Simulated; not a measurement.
# V_N in AlN (F-43m), charge −1, part 2 of 2

Aim: the structure, spin and electronic states of V_N in AlN (F-43m) with charge −1. The model is a cell of 54 host atoms with 1 N taken out.

Plane-wave PAW DFT, r2SCAN; relaxation and single points of a defect supercell at fixed charge in a uniform background.

So far: Set-up; Relaxing the atoms, r2SCAN.

## (3) Single point

Level of this step: plane-wave PAW DFT, r2SCAN; single point of a charged defect supercell on the structure relaxed with r2SCAN; PAW set soft_1.

Defect states can disperse in a cell of this size, so the energy is taken again at a 2×2×2 shifted mesh, on the relaxed structure. This run also reports how far each state near the gap is spread.

The sampling is now a 2×2×2 shifted mesh.

File qm1.point/input.yaml:

```yaml
crystal:
  checkpoint: "../qm1.relax.run"
  host: checkpoint
total_charge: -1
basis:
  ecutwfc: 500
  xc_grid: 2
hamiltonian:
  xc: r2scan
  pseudopotentials: { kind: paw, paw: { folder: soft_1 } }
kpoints:
  mp_grid: { grid: [2, 2, 2], shift: [0.5, 0.5, 0.5] }
scf:
  occupations: { method: fermi_dirac, width: 0.01 }
  max_iter: 80
output:
  forces: true
  eigenvalues: true
  charged_corrections:
    epsilon: 4.64
    static_epsilon: 8.51
    defect_position: [0.416667, 0.416667, 0.416667]
  eigenstates: { localisation: true }
  populations: true
  band_densities: [{ bands: [v1, v1] }, { bands: [c1, c1] }]
  write_density: true
  write_potential: true
  volumetric_format: npy
checkpoint:
  read: "../qm1.relax.run"
  write: "../qm1.point.run"
  compress: false
  write_wavefunctions: false
  write_every: 100000
```

Started as:

```console
dft run input.yaml --threads 4 --pin off --max-ram 7536MiB --backend cpu --events-out ev --progress --plain --runs-dir out
```

Numbers of over 12 decimals in the logs are rounded to 6 here.

The log of the run:

```text
[...]
crystal.checkpoint: the structure is that of <dir>, a `relax` run, at its step 10: its result, under r2scan at a charge of -1 e; 53 atoms read, 0 with a starting moment; crystal.structure_sha256 for this input is
[...]
Crystal: 53 atoms, lattice volume = 588.824 Å³
Basis set: ecut = 500 eV, 15065 PW (Γ), exchange–correlation on 144×144×144 points (8 copies of the dense FFT grid, shifted against one another)
Bands: 159, of which v1, the nominal top of the filled ones, is band 106 counted from 1 (105 counted from 0)
Symmetry: 1 space group operations
[...]
k-points: 4 of 8 (time reversal used)
[...]
SCF iter   7: F=-24665.887789 eV  HF=-24665.887789 eV  |F-HF|=4.77e-8  |Δ(HF+E_count)|=   2.07e-7  Δρ=3.66e-6  dr2=8.48e-8  dr2_τ=1.03e-8  ethr=4.72e-11  ⟨swp⟩=15.0  Hψ=4398  notcnv=0
SCF 1 converged in 7 iterations: F = -24665.887789 eV  dr2 = 8.48e-8
[...]
SCF converged after 7 iterations
Free energy (F): -24665.887789 eV
[...]
Internal energy: -24665.887789 eV  (E = F + TS)
E sigma→0 (E₀):  -24665.887789 eV
Fermi energy:    9.928954 eV
[...]
--- Forces (eV/Å), atoms counted from 1 ---
  atom   1  Al     0.05341781     0.05085754     0.03097016
  atom   2  N     -0.01498847    -0.00996384    -0.03737782
  [... 9 atoms left out ...]
  atom  12  N     -0.14705654     0.02883604    -0.23651387
  [... 3 atoms left out ...]
  atom  16  N     -0.04379235    -0.03877002     0.04311472
  [... 7 atoms left out ...]
  atom  24  N      0.02969494    -0.15109638    -0.23604944
  [... 1 atom left out ...]
  atom  26  N      0.00974152     0.00983887    -0.07870285
  atom  27  Al     0.11041039     0.10932868     0.14514925
  atom  28  Al     0.02372851     0.01571942    -0.07404425
  atom  29  N     -0.03963277    -0.03876449     0.02520720
  [... 2 atoms left out ...]
  atom  32  Al    -0.13245990    -0.10598464    -0.08037653
  [... 6 atoms left out ...]
  atom  39  N     -0.04387788    -0.03673847     0.03944457
  [... 4 atoms left out ...]
  atom  44  Al    -0.11544722    -0.14114820    -0.07312143
  [... 9 atoms left out ...]
  max |Σ_I F_I| component: 4.92e-3 eV/Å
--- Charged-cell corrections in eV (Makov–Payne, q = -1.000 e, ε = 4.640 of the electrons, 8.510 with the ions) ---
[...]
E_corr1          = +0.534706  (monopole, q²α_M/2εL)
  F Makov-Payne    = n/a  (the rows are of the electrons' constant alone; dft place-levels tells what screens the charge)
[...]
--- Band table (eV) ---
[...]
[... further k-points left out ...]
--- Löwdin populations: 53 sites ---
  site symbol       q [e]
     0     Al      1.9154
     1      N      6.0396
  [... 9 atoms left out ...]
    11      N      6.0421
  [... 3 atoms left out ...]
    15      N      6.0040
  [... 7 atoms left out ...]
    23      N      6.0423
  [... 1 atom left out ...]
    25      N      6.0066
    26     Al      2.2532
    27     Al      2.2673
    28      N      6.0056
  [... 2 atoms left out ...]
    31     Al      2.2638
  [... 6 atoms left out ...]
    38      N      6.0040
  [... 4 atoms left out ...]
    43     Al      2.2639
  [... 9 atoms left out ...]
  spilling = 0.008302 (of n_electrons = 212.000000)
--- Band densities, each state counted as filled ---
  window                                       electrons  max residual (eV)  cut levels
  bands: [v1, v1]                               2.000000             1.0e-9           0
  bands: [c1, c1]                               2.000000             3.3e-4           0
```

Run time: 45 s. Hardware: 4 threads of Arm Neoverse V1, shared host; peak memory 2.5 GiB; 2.8 min of CPU time.

Under r2SCAN at a 2×2×2 shifted mesh the largest force component on this structure is 0.24 eV/Å, so it isn't at rest in these settings.

From eigenstates.tsv, first k-point; energies on the run's zero. The participation number counts the atoms that a state is spread over, of 53; bands count from 0.

```csv
spin,band,energy (eV),occupation,participation,largest share on,share
both,100,5.829,2.00,25.3,N31,0.07
both,101,5.869,2.00,22.0,N26,0.09
both,102,6.005,2.00,27.6,N35,0.07
both,103,6.019,2.00,28.2,N53,0.07
both,104,6.327,2.00,13.2,Al28,0.13
both,105,9.669,2.00,13.5,Al27,0.14
both,106,10.781,0.00,30.6,Al28,0.08
both,107,10.877,0.00,21.5,Al28,0.12
both,108,11.103,0.00,49.9,Al52,0.03
both,109,11.132,0.00,28.7,Al32,0.08
both,110,11.305,0.00,31.5,Al32,0.08
```

Under r2SCAN at the first k-point of a 2×2×2 shifted mesh, the highest filled state is spread over 13 of 53 atoms, and the lowest empty one, 1.11 eV above it, is spread over 31 of 53 atoms.

Valence electrons by atom (Löwdin), nearest atoms first, with the excess over far atoms of the same element, which can also hold differences between inequivalent host sites (the log counts sites from 0):

```csv
atom,distance from the centre (Å),electrons,excess
Al28,1.85,2.267,0.346
Al44,1.89,2.264,0.342
Al32,1.89,2.264,0.342
Al27,1.91,2.253,0.332
N39,3.08,6.004,-0.034
N29,3.08,6.006,-0.033
N16,3.08,6.004,-0.034
N26,3.08,6.007,-0.032
```

Smooth density of the highest filled band in the ac plane at fractional y = 0.417, through the centre, with atoms of N and Al within 0.45 Å of it.

Ten steps, logarithmic in the rise over the least value, from '0' (0.00 Å⁻³) to '9' (0.10 Å⁻³), each cell a mean:
```
21000000000000000002455443
43100000000000000001344444
54200000000000000000123345
66300000000000000010011234
57510000011100000012100012
25764200022110000012210000
36997311113310000012210001
24675321111210000001100001
10111333210000000000000001
10134666531000000001100001
21136788752122101102221001
35325788863244312322443210
46853688864256642574654333
77995478874267874599875445
67687357774268986379765445
55445424664258997526632334
44312212343147887631320112
22200111222125777531010001
00000000111013454310000000
00000000011001221354210000
11210000013210002689631000
12210000012320001589630000
01210000011111000134752000
00110000001000000003665321
```
Columns run along a (9.4 Å), rows up along c (9.4 Å). Atoms in or near the plane, at fractional coordinates: N at (0.08, 0.08), N at (0.08, 0.42), N at (0.08, 0.75), N at (0.41, 0.09), N at (0.42, 0.75), N at (0.75, 0.08), Al at (0.66, 0.33), N at (0.76, 0.42), N at (0.75, 0.75).

Smooth density of the lowest empty band in the ac plane at fractional y = 0.417, through the centre, with atoms of N and Al within 0.45 Å of it.

Ten steps, logarithmic in the rise over the least value, from '0' (0.05 × 1e-2 Å⁻³) to '9' (4.64 × 1e-2 Å⁻³), each cell a mean:
```
32001134554321233311233233
43101234555432223321222123
33211123445543222211122112
43200011124443210121011112
56420000343433320144200123
67764100478531221035531123
46886322279961122113542223
22454244436873123211232233
20121146664221123321001233
21233346787642222222111223
21244446788765432112222222
34224555678876542012222222
46632454456776542243312222
35872245544556542156532222
34464245665445553247653333
42223245676655554433544444
43100135667666655543112444
43200013456665555443101234
21111100123445443222101122
11001100245323320243000111
34321110168841111578521101
35541111147872011479742110
03442123346643111245653221
10221134444431122112553333
```
Columns run along a (9.4 Å), rows up along c (9.4 Å). Atoms in or near the plane, at fractional coordinates: N at (0.08, 0.08), N at (0.08, 0.42), N at (0.08, 0.75), N at (0.41, 0.09), N at (0.42, 0.75), N at (0.75, 0.08), Al at (0.66, 0.33), N at (0.76, 0.42), N at (0.75, 0.75).

Valence density in the ac plane at fractional y = 0.417, through the centre, with atoms of N and Al within 0.45 Å of it. It is the smooth field of the valence electrons, not physical close to the nuclei.

Values in e/Å³, 13 rows by 16 columns, each cell a mean:
```
0.2 0.3 0.3 0.3 0.2 0.1 0.2 0.3 0.3 0.2 0.1 0.2 0.4 0.4 0.2 0.1
0.6 0.4 0.1 0.1 0.2 0.5 0.4 0.2 0.1 0.1 0.4 0.6 0.3 0.1 0.1 0.3
2.0 2.5 0.7 0.1 0.2 1.2 2.4 1.1 0.2 0.1 0.7 2.5 1.9 0.4 0.1 0.4
1.2 2.8 1.9 0.4 0.2 0.7 2.6 2.7 0.7 0.2 0.4 1.9 2.9 1.3 0.3 0.3
0.2 0.5 0.6 0.4 0.2 0.2 0.5 0.8 0.5 0.2 0.1 0.3 0.7 0.6 0.3 0.1
0.3 0.2 0.1 0.1 0.2 0.2 0.1 0.1 0.1 0.1 0.3 0.3 0.2 0.1 0.1 0.2
1.6 1.4 0.3 0.1 0.2 0.2 0.2 0.1 0.1 0.1 0.6 1.8 1.3 0.3 0.1 0.4
2.0 3.3 1.6 0.3 0.2 0.2 0.2 0.2 0.2 0.2 0.4 2.2 3.2 1.4 0.3 0.4
0.5 1.3 1.1 0.4 0.1 0.1 0.1 0.1 0.2 0.2 0.2 0.5 1.3 1.0 0.4 0.2
0.2 0.2 0.2 0.2 0.2 0.2 0.2 0.1 0.1 0.2 0.2 0.2 0.2 0.2 0.2 0.2
0.9 0.7 0.2 0.1 0.2 0.8 1.1 0.3 0.1 0.1 0.5 0.9 0.5 0.1 0.1 0.3
2.0 3.1 1.3 0.2 0.2 1.2 3.1 2.1 0.4 0.2 0.6 2.6 2.6 0.7 0.2 0.4
0.7 2.1 1.8 0.5 0.2 0.4 1.5 1.9 0.7 0.2 0.3 1.3 2.5 1.4 0.3 0.2
```
Columns run along a (9.4 Å), rows up along c (9.4 Å). Atoms in or near the plane, at fractional coordinates: N at (0.08, 0.08), N at (0.08, 0.42), N at (0.08, 0.75), N at (0.41, 0.09), N at (0.42, 0.75), N at (0.75, 0.08), Al at (0.66, 0.33), N at (0.76, 0.42), N at (0.75, 0.75).

From the caveats of place-levels on the r2SCAN run of this state at a 2×2×2 shifted mesh, each cut to its opening words:

- charge −1: the host's ions (past the first shell or, of a walk that freed a part, those that it held) aren't shown at rest: they stand up to 0.079 Å off their sites, 0.88 [...]

## (4) Results

```
charge                                                                 : −1
total moment                                                           : none, the run has no spin polarisation
energy gained in the first finished relaxation of this state as set up : 1.72 eV, from the randomly displaced start
largest displacement from the ideal sites                              : 0.19 Å
atoms nearest to the centre                                            : Al 1.85, Al 1.89, Al 1.89, Al 1.91, N 3.08, N 3.08, N 3.08, N 3.08 Å
highest filled state at the first k-point                              : spread over 13 of 53 atoms
lowest empty state at the first k-point                                : 1.11 eV above it, spread over 31 of 53 atoms
```

In words: At charge −1 the cell relaxes by 1.72 eV from its start (a figure that depends in part on that start) in its first finished relaxation; after the last one (r2SCAN) atoms stand up to 0.19 Å from the ideal sites; at the first k-point the highest filled state is spread over 13 of 53 atoms and the lowest empty one lies 1.11 eV above it. place-levels (r2SCAN) holds charge −1 at 0 μB, and puts (0/−1) at 4.24 eV above the valence top, with a gap of 3.88 eV. The energy fell by 1.716 eV from the randomly displaced start; against the sites as typed, Al32 ends farthest off, by 0.19 Å, once the mean shift is taken out. Against a neutral run at the same places, place-levels reads the difference in charge as narrow (1.33 Å where it is widest against the cell, wide from 1.33 Å); the carrier so read can be that of either run. Keep in mind: r2SCAN makes the gap too small and tends to spread out bound carriers; force components of up to 0.24 eV/Å remain in a run at the final settings.

[Logs are printed without paths, hosts, clocks, repeated set-up lines and the standing remarks that a program may print on its own settings, such as how far it seeks lower states.]

[Hosts, paths, dates, database ids (printed as entryN), source tags and the programs' standing remarks are cut or masked in the printed files.]

[A defect's name tells the site on which it was built; relaxed atoms can leave that site.]

[For some hosts the program warned that the k-mesh of the response run may be too coarse for force constants and the static dielectric constant; such warnings are not shown here.]
